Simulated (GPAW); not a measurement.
MgTe (P6_3mc), treated twice.

```xyz
4
Lattice="4.5200 0.0000 0.0000 -2.2600 3.9144 0.0000 0.0000 0.0000 7.3300" Properties=species:S:1:pos:R:3 pbc="T T T"
Mg    0.0000    2.6096    0.0000
Mg    2.2600    1.3048    3.6650
Te    0.0000    2.6096    2.8220
Te    2.2600    1.3048    6.4870
```

The cell and positions come from the Crystallography Open Database and are kept as given unless a step says otherwise. Spin-orbit coupling is left out unless a run names it.

The first (GPAW, G0W0 on PBE, PAW, 3×3×2 mesh, 74 bands, screening to 40 eV, Godby-Needs plasmon pole) moved the gap on the mesh from 2.57 eV to 3.51 eV.

**Question.** What gap does the second give (GPAW, G0W0 with rALDA vertex on PBE, PAW, 3×3×2 mesh, 34 bands, screening to 24 eV, Godby-Needs plasmon pole)?

3.68 eV, that is +0.17 eV from the first. 

These stock PAW sets were not made for GW; the filled d or f shell of Te lies in the frozen core, which bears on start and correction.

In the G0W0 with rALDA vertex run levels were corrected at 1 k point alone, so a gap called «on the mesh» is the least over those, and an edge elsewhere would be missed.

Wall times in the study that this comes from, which may hold more runs than are used here (GPAW, PBE, MgTe, 4 atoms, k-mesh 3×3×2, cutoff 450 eV), all on 4 MPI ranks of Arm Neoverse V2, shared host:

| run | bands | screening cutoff | frequencies | wall time |
| --- | --- | --- | --- | --- |
| states at fixed density | 84 | – | – | 12 s |
| GW | 74 | 40 eV | plasmon pole | 36 s |
| GW | 34 | 24 eV | plasmon pole | 11 s |

Each time is that of one step. Some steps read the files of earlier runs, which need not all be listed here.

[Paths, hosts, dates, memory and timing lines, banners, echoed tables and standing remarks are left out of the program output.]

[Logs are printed without paths, hosts, clocks, repeated set-up lines and the standing remarks that a program may print on its own settings, such as how far it seeks lower states.]

[Runs of the session that timed out or met a known fault of the program may be left out.]

[Hosts, paths, dates, database ids (printed as entryN), source tags and the programs' standing remarks are cut or masked in the printed files.]
